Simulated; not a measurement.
In doubt: masses and optical values from hybrid runs of this build are listed as unsure (in some of the runs), which bears on the screening that GW takes from such a start; one-shot GW on d or f shells is unsure (in some of the runs), so the values of those runs are not to be relied on.

The crystal is LuAlO3 (Pnma).

It takes space group Pnma (No. 62, orthorhombic). Conventional cell: a = 5.362 Å, b = 7.360 Å, c = 5.120 Å, α = 90.00°, β = 90.00°, γ = 90.00°. Nearest to Lu lie 8 O at 2.19 to 2.59 Å. Al has 6 O at 1.92 to 1.94 Å nearest. Nearest to O lie 2 Al at 1.92 Å and 2 Lu at 2.19 to 2.25 Å. Nearest to O lie 2 Al at 1.92 to 1.94 Å and 3 Lu at 2.23 to 2.59 Å. Farther neighbours and most contacts between anions are not listed.

```cif
data_structure
_symmetry_space_group_name_H-M 'P 1'
_symmetry_Int_Tables_number 1
_cell_length_a 5.3618
_cell_length_b 7.3604
_cell_length_c 5.1200
_cell_angle_alpha 90.000
_cell_angle_beta 90.000
_cell_angle_gamma 90.000
_cell_volume 202.06
loop_
_atom_site_label
_atom_site_type_symbol
_atom_site_fract_x
_atom_site_fract_y
_atom_site_fract_z
_atom_site_occupancy
Lu1 Lu 0.93642 0.75000 0.01712 1
Lu2 Lu 0.43642 0.75000 0.48288 1
Lu3 Lu 0.56358 0.25000 0.51712 1
Lu4 Lu 0.06358 0.25000 0.98288 1
Al5 Al 0.50000 0.00000 0.00000 1
Al6 Al 0.50000 0.50000 0.00000 1
Al7 Al 0.00000 0.00000 0.50000 1
Al8 Al 0.00000 0.50000 0.50000 1
O9 O 0.46717 0.25000 0.10210 1
O10 O 0.20036 0.55292 0.19878 1
O11 O 0.20036 0.94708 0.19878 1
O12 O 0.70036 0.94708 0.30123 1
O13 O 0.70036 0.55292 0.30123 1
O14 O 0.96717 0.25000 0.39790 1
O15 O 0.03283 0.75000 0.60210 1
O16 O 0.29964 0.05292 0.69878 1
O17 O 0.29964 0.44708 0.69878 1
O18 O 0.79964 0.05292 0.80122 1
O19 O 0.79964 0.44708 0.80122 1
O20 O 0.53283 0.75000 0.89790 1
```

The cell and positions are those that the Materials Project relaxed with its own functionals (PBE, PBE+U or r2SCAN), kept fixed. Spin-orbit coupling is left out unless a run names it. PAW set soft_2, made with PBE.

Gaps computed with an electronic-structure code without a self-energy: HSE06 7.53 eV.

Question: Estimate the G0W0@HSE06 gap with 4×2×4 mesh, 431 empty bands, screening to 96 eV, default PAW files.

About 8.38 eV: on its mesh the run moves the gap from 7.53 eV by +0.85 eV. Bands and cutoff are finite, so the gap is not at the basis limit. The miss can reach some tenths of an eV and take either sign; the mesh is an error of its own. The 4×2×4 mesh is coarse for this cell (its supercell is 15 Å along the shortest edge). The RPA ε∞ on it, from the HSE06 start, is 3.23, 3.29 and 3.32; such meshes misread the long-range screening, most where the gap is narrow. The many-body steps are scalar-relativistic: spin-orbit coupling is not in them.

Run times and hardware (HSE06, LuAlO3, 20 atoms, k-mesh 4×2×4, cutoff 420 eV), all on 1 × NVIDIA GB200 (shared by up to 2 runs) with 24 threads of Arm Neoverse V2, shared host:

| run | empty bands | screening cutoff | frequencies | wall time |
| --- | --- | --- | --- | --- |
| SCF and bands | – | – | – | 16 s |
| G0W0 | 431 | 96 eV | contour deformation | 65 s |

[Paths, hosts, dates, memory and timing lines, banners, echoed tables and standing remarks are left out of the program output.]

[Logs are printed without paths, hosts, clocks, repeated set-up lines and the standing remarks that a program may print on its own settings, such as how far it seeks lower states.]

[Runs of the session that timed out or met a known fault of the program may be left out.]

[Cells called generated may have been cut or substituted from an entry of the Crystallography Open Database or the Materials Project.]

[Hosts, paths, dates, database ids (printed as entryN), source tags and the programs' standing remarks are cut or masked in the printed files.]
